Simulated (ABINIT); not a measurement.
# Quasiparticle gap of BAs (F-43m) in ABINIT, part 3 of 3

Wanted: ground state, empty states, screening and self-energy for BAs (F-43m).

ABINIT 10.8.3; PBE and many-body steps on it, plane waves. Known limits of the many-body steps: not at the basis limit; screening head approximate; coarse k mesh.

So far. Step 4 (Empty states on the mesh, 4×4×4 mesh, 160 bands): On this mesh the gap is 1.385 eV. The earlier step found 1.226 eV, so this mesh misses an edge. Step 5 (Screening, 4×4×4 mesh, 146 bands, screening to 182.3 eV): Local fields lower ε∞ by 9 %. On a Γ-centred mesh this coarse the value itself is usually too large, while a short band sum pulls it down.

## 6. Self-energy, 4×4×4 mesh, 146 bands, screening to 182.3 eV

The self-energy is evaluated for the states that the input lists, and the levels follow from it, in one-shot runs by the linearised quasiparticle equation.

This step: G0W0 on PBE with spin-orbit coupling, plane waves, norm-conserving pseudopotentials.

run.abi reads:

```
acell 3*1.0 Angstrom
rprim 
  -0.000000000000 2.388500000000 2.388500000000
  2.388500000000 -0.000000000000 2.388500000000
  2.388500000000 2.388500000000 -0.000000000000
ntypat 2
znucl 5 33
natom 2
typat 1 2
xred 
  0.000000000000 0.000000000000 0.000000000000
  0.250000000000 0.250000000000 0.250000000000
pp_dirpath "pseudos"
pseudos "B.upf, As.upf"
ecut 44
nspinor 2
ngkpt 4 4 4
nshiftk 1
shiftk 0 0 0
kptopt 1
chksymbreak 0
istwfk *1
occopt 1
irdwfk 1
optdriver 4
nband 146
gwcalctyp 0
ecutsigx 44
symsigma 0
nkptgw 3
kptgw 
  0.0000000000 0.0000000000 0.0000000000
  0.5000000000 0.5000000000 0.0000000000
  0.5000000000 0.0000000000 0.0000000000
bdgw 
  23 32
  23 30
  23 30
ecuteps 6.7
irdscr 1
ppmodel 1
indata_prefix "in"
outdata_prefix "out"
tmpdata_prefix "tmp"
```

Command:

```console
> OMP_NUM_THREADS=1 mpirun -n 4 abinit run.abi > log
```

Numbers of over 12 decimals in the logs are rounded to 6 here.

Output:

```text
.Version 10.8.3 of ABINIT. v10.8.2 released Aug 2026.

 Symmetries : space group F-4 3 m (#216); Bravais cF (face-center cubic)
[... echo of the input left out ...]
== DATASET  1 ==================================================================
-   mpi_nproc: 4, omp_nthreads: 1 (-1 if OMP is not activated)

--- !DatasetInfo
iteration_state: {dtset: 1, }
dimensions: {natom: 2, nkpt: 8, mband: 146, nsppol: 1, nspinor: 2, nspden: 1, mpw: 2637, }
cutoff_energies: {ecut:  44.0, pawecutdg:  -1.0, }
electrons: {nelect:   2.60000000E+01, charge:   0.00000000E+00, occopt:   1.00000000E+00, tsmear:   1.00000000E-02, }

 SIGMA: Calculation of the GW corrections

 Based on a program developped by R.W. Godby, V. Olevano, G. Onida, and L. Reining.
 Incorporated in ABINIT by V. Olevano, G.-M. Rignanese, and M. Torrent.
.Using double precision arithmetic ; gwpc =  8

[... cell and pseudopotentials left out ...]
--------------------------------------------------------------------------------

 ==== K-mesh for the wavefunctions ====
 Number of points in the irreducible wedge :     8
[... list of points left out ...]
 Together with 24 symmetry operations and time-reversal symmetry
 yields    64 points in the full Brillouin Zone.

 ==== Q-mesh for screening function ====
 Number of points in the irreducible wedge :     8
[... list of points left out ...]
 Together with 24 symmetry operations and time-reversal symmetry
 yields    64 points in the full Brillouin Zone.

 vcoul_init : cutoff-mode = AUXILIARY_FUNCTION
 q-points for optical limit:   1
     1)      0.000010    0.000020    0.000030
 setmesh: FFT mesh size selected  =    40x   40x   40
          total number of points  =        64000

 Number of electrons calculated from density =   26.0000; Expected =   26.0000
 average of density, n =  0.141374
 r_s =    1.1908
 omega_plasma =   36.2695 [eV]

 === KS Band Gaps ===
  >>>> For spin  1
   Minimum direct gap =   3.0819 [eV], located at k-point      :   0.0000  0.0000  0.0000
   Fundamental gap    =   1.3852 [eV], Top of valence bands at :   0.0000  0.0000  0.0000
                                       Bottom of conduction at :   0.5000  0.5000  0.0000
 SIGMA fundamental parameters:
 PLASMON POLE MODEL  1
 number of plane-waves for SigmaX                 2637
 number of plane-waves for SigmaC and W            169
 number of plane-waves for wavefunctions          2637
 number of bands                                   146
 number of independent spin polarizations            1
 number of spinorial components                      2
 number of k-points in IBZ                           8
 number of q-points in IBZ                           8
 number of symmetry operations                      24
 number of k-points in BZ                           64
 number of q-points in BZ                           64
 number of frequencies for dSigma/dE                 9
 frequency step for dSigma/dE [eV]                0.25
 number of omega for Sigma on real axis              0
 max omega for Sigma on real axis  [eV]           0.00
 zcut for avoiding poles [eV]                     0.10

 EPSILON^-1 parameters (SCR file):
 dimension of the eps^-1 matrix on file            169
 dimension of the eps^-1 matrix used               169
 number of plane-waves for wavefunctions          2637
 number of bands                                   146
 number of q-points in IBZ                           8
 number of frequencies                               2
 number of real frequencies                          1
 number of imag frequencies                          1

 matrix elements of self-energy operator (all in [eV])

 Perturbative Calculation

--- !SelfEnergy_ee
iteration_state: {dtset: 1, }
kpoint     : [   0.000,    0.000,    0.000, ]
spin       : 1
KS_gap     :    3.082
QP_gap     :    3.890
Delta_QP_KS:    0.808
data: !SigmaeeData |
     Band     E0 <VxcDFT>   SigX SigC(E0)      Z dSigC/dE  Sig(E)    E-E0       E
       23   8.071 -14.152 -15.686   1.098   0.811  -0.233 -14.505  -0.353   7.718
       24   8.071 -14.152 -15.686   1.099   0.811  -0.233 -14.505  -0.353   7.718
       25   8.071 -14.152 -15.686   1.098   0.811  -0.233 -14.506  -0.353   7.718
       26   8.071 -14.152 -15.688   1.100   0.811  -0.233 -14.506  -0.353   7.718
       27  11.153 -13.021  -8.155  -4.306   0.813  -0.230 -12.566   0.455  11.608
       28  11.153 -13.021  -8.154  -4.307   0.813  -0.230 -12.566   0.455  11.608
       29  11.367 -13.065  -8.213  -4.327   0.814  -0.229 -12.637   0.428  11.794
       30  11.367 -13.065  -8.213  -4.326   0.814  -0.229 -12.637   0.428  11.794
       31  11.367 -13.065  -8.216  -4.325   0.814  -0.229 -12.638   0.427  11.794
       32  11.367 -13.065  -8.214  -4.326   0.814  -0.229 -12.638   0.427  11.794

--- !SelfEnergy_ee
iteration_state: {dtset: 1, }
kpoint     : [   0.500,    0.500,    0.000, ]
spin       : 1
KS_gap     :    5.461
QP_gap     :    6.164
Delta_QP_KS:    0.703
data: !SigmaeeData |
     Band     E0 <VxcDFT>   SigX SigC(E0)      Z dSigC/dE  Sig(E)    E-E0       E
[...]
--- !SelfEnergy_ee
iteration_state: {dtset: 1, }
kpoint     : [   0.500,    0.000,    0.000, ]
spin       : 1
KS_gap     :    4.450
QP_gap     :    5.186
Delta_QP_KS:    0.736
data: !SigmaeeData |
     Band     E0 <VxcDFT>   SigX SigC(E0)      Z dSigC/dE  Sig(E)    E-E0       E
[...]
26   6.258 -13.769 -16.047   1.688   0.806  -0.241 -14.245  -0.476   5.782
       27  10.707 -13.435  -8.542  -4.572   0.810  -0.235 -13.175   0.260  10.968
       28  10.707 -13.435  -8.542  -4.572   0.810  -0.235 -13.175   0.260  10.968
       29  12.768 -12.427  -7.093  -4.785   0.813  -0.230 -11.981   0.446  13.215
       30  12.768 -12.427  -7.094  -4.785   0.813  -0.230 -11.981   0.446  13.215

== END DATASET(S) ==============================================================
================================================================================

 -outvars: echo values of variables after computation  --------
           etotal      0.0000000000E+00
            nband         146
             nkpt           8
          spgroup         216
 [... the other variables as echoed above ...]

 Calculation completed.
```

It took 4 min on 4 MPI ranks of Arm Neoverse V1, shared host; peak memory 1.2 GiB; 16 min of CPU time.

Numbers from this step:

| Quantity | Value |
| --- | --- |
| G0W0 gap on the points computed | 1.815 eV |
| starting gap on the mesh | 1.385 eV |
| k of the valence top | 0, 0, 0 |
| k of the conduction bottom | 0.5, 0.5, 0 |
| Z at the valence top | 0.811 |
| Z at the conduction bottom | 0.821 |
| least direct G0W0 gap on the computed points | 3.890 eV |

The gap on the mesh goes from 1.39 eV to 1.81 eV, a correction of +0.43 eV. The start differs from the 1.23 eV found before because the two sample other k points.

Limits: finite bands, cutoff and mesh; screening head approximate; coarse k mesh. v1 is the top filled band, c1 the lowest empty one. The levels before and after the correction (eV, zero at the valence-band top of each column):

```tsv
	conduction bottom	valence top
Kohn-Sham	1.39	0.00
G0W0	1.81	0.00
```

```tsv
	level	energy (eV)
Kohn-Sham	Γ v3-v1	0.000
Kohn-Sham	Γ c1-c2	3.082
Kohn-Sham	Γ c3	3.296
Kohn-Sham	(0.5 0.5 0) v3	-4.207
Kohn-Sham	(0.5 0.5 0) v2-v1	-4.075
Kohn-Sham	(0.5 0.5 0) c1-c2	1.385
Kohn-Sham	(0.5 0.5 0) c3	1.392
G0W0	Γ v3-v1	0.000
G0W0	Γ c1-c2	3.890
G0W0	Γ c3	4.076
G0W0	(0.5 0.5 0) v3	-4.468
G0W0	(0.5 0.5 0) v2-v1	-4.349
G0W0	(0.5 0.5 0) c1-c2	1.815
G0W0	(0.5 0.5 0) c3	1.896
```

## 7. Where the time went

Times are wall times on 4 MPI ranks of Arm Neoverse V1, shared host, good to a factor of about two.

```tsv
step	time	share	memory (GiB)
ground state	38 s	8 %	0.33
bands along the symmetry lines	33 s	7 %	0.35
empty states on the mesh	68 s	14 %	0.39
screening	2.1 min	25 %	1.5
self-energy	4 min	47 %	1.2
```

## 8. What came out

```
PBE gap                              : 1.14 eV, indirect
G0W0 gap on the mesh                 : 1.81 eV
G0W0 gap over the zone (rigid shift) : 1.57 eV
GW settings                          : 4×4×4 mesh, 146 bands, screening to 182.3 eV, Godby-Needs plasmon pole
known limits                         : not at the basis limit; screening head approximate; coarse k mesh
```

G0W0 moves the gap on the mesh from 1.39 eV to 1.81 eV (+0.43 eV), with Z of 0.81 and 0.82 at the edges. The mesh misses the band edges by 0.24 eV in all; a rigid shift gives 1.57 eV for the zone. Local fields lower the RPA ε∞ on this mesh from 18.76 to 17.15; a Γ-centred mesh this coarse tends to raise both, most where the direct gap is narrow, while a short band sum lowers them. Only 3 of the mesh's irreducible points were corrected, so a valley elsewhere could overtake. The dearest step here is «self-energy». Against experiment, by G0W0@PBE: the gap of 1.57 eV lies −0.45 eV from the measured 2.02 eV (indirect, 300 K, 2019); the direct gap of 3.89 eV lies −0.23 eV from the measured 4.12 eV (direct, 300 K, 2019); the gap of 1.57 eV lies −0.25 eV from the measured 1.82 eV (indirect, 300 K, 2019). An exciton line or allowed optical edge lies below the quasiparticle gap by the binding energy; a forbidden edge can push the onset above it. The calculation has static nuclei and no excitons; a measured gap holds zero-point and thermal motion, which mostly lowers it. Bands and cutoff are finite, so the gap is not at the basis limit. The miss can reach some tenths of an eV and take either sign; the mesh is an error of its own. In the G0W0 run levels were corrected at 3 k points alone, so a gap called «on the mesh» is the least over those, and an edge elsewhere would be missed. A denser mesh or path gives a starting gap of 1.14 eV: the GW mesh misses a band edge, so its gaps are not the fundamental one. The 4×4×4 mesh is coarse for this cell, which bears on the long-range parts of exchange and screening. The long-wavelength limit of the screening leaves out the non-local commutator, which shifts ε∞.

[Paths, hosts, dates, memory and timing lines, banners, echoed tables and standing remarks are left out of the program output.]

[Logs are printed without paths, hosts, clocks, repeated set-up lines and the standing remarks that a program may print on its own settings, such as how far it seeks lower states.]

[Runs of the session that timed out or met a known fault of the program may be left out.]

[Hosts, paths, dates, database ids (printed as entryN), source tags and the programs' standing remarks are cut or masked in the printed files.]

[G0W0 gaps are taken among the corrected bands and points alone; a level outside them can change the order at an edge.]

[Where the unnamed code stands beside ABINIT at settings called matched, ABINIT's density can come from a denser mesh and the files from another edition; pairs whose starting gaps differed by over 0.03 eV were left out, so agreement reads better than it is.]
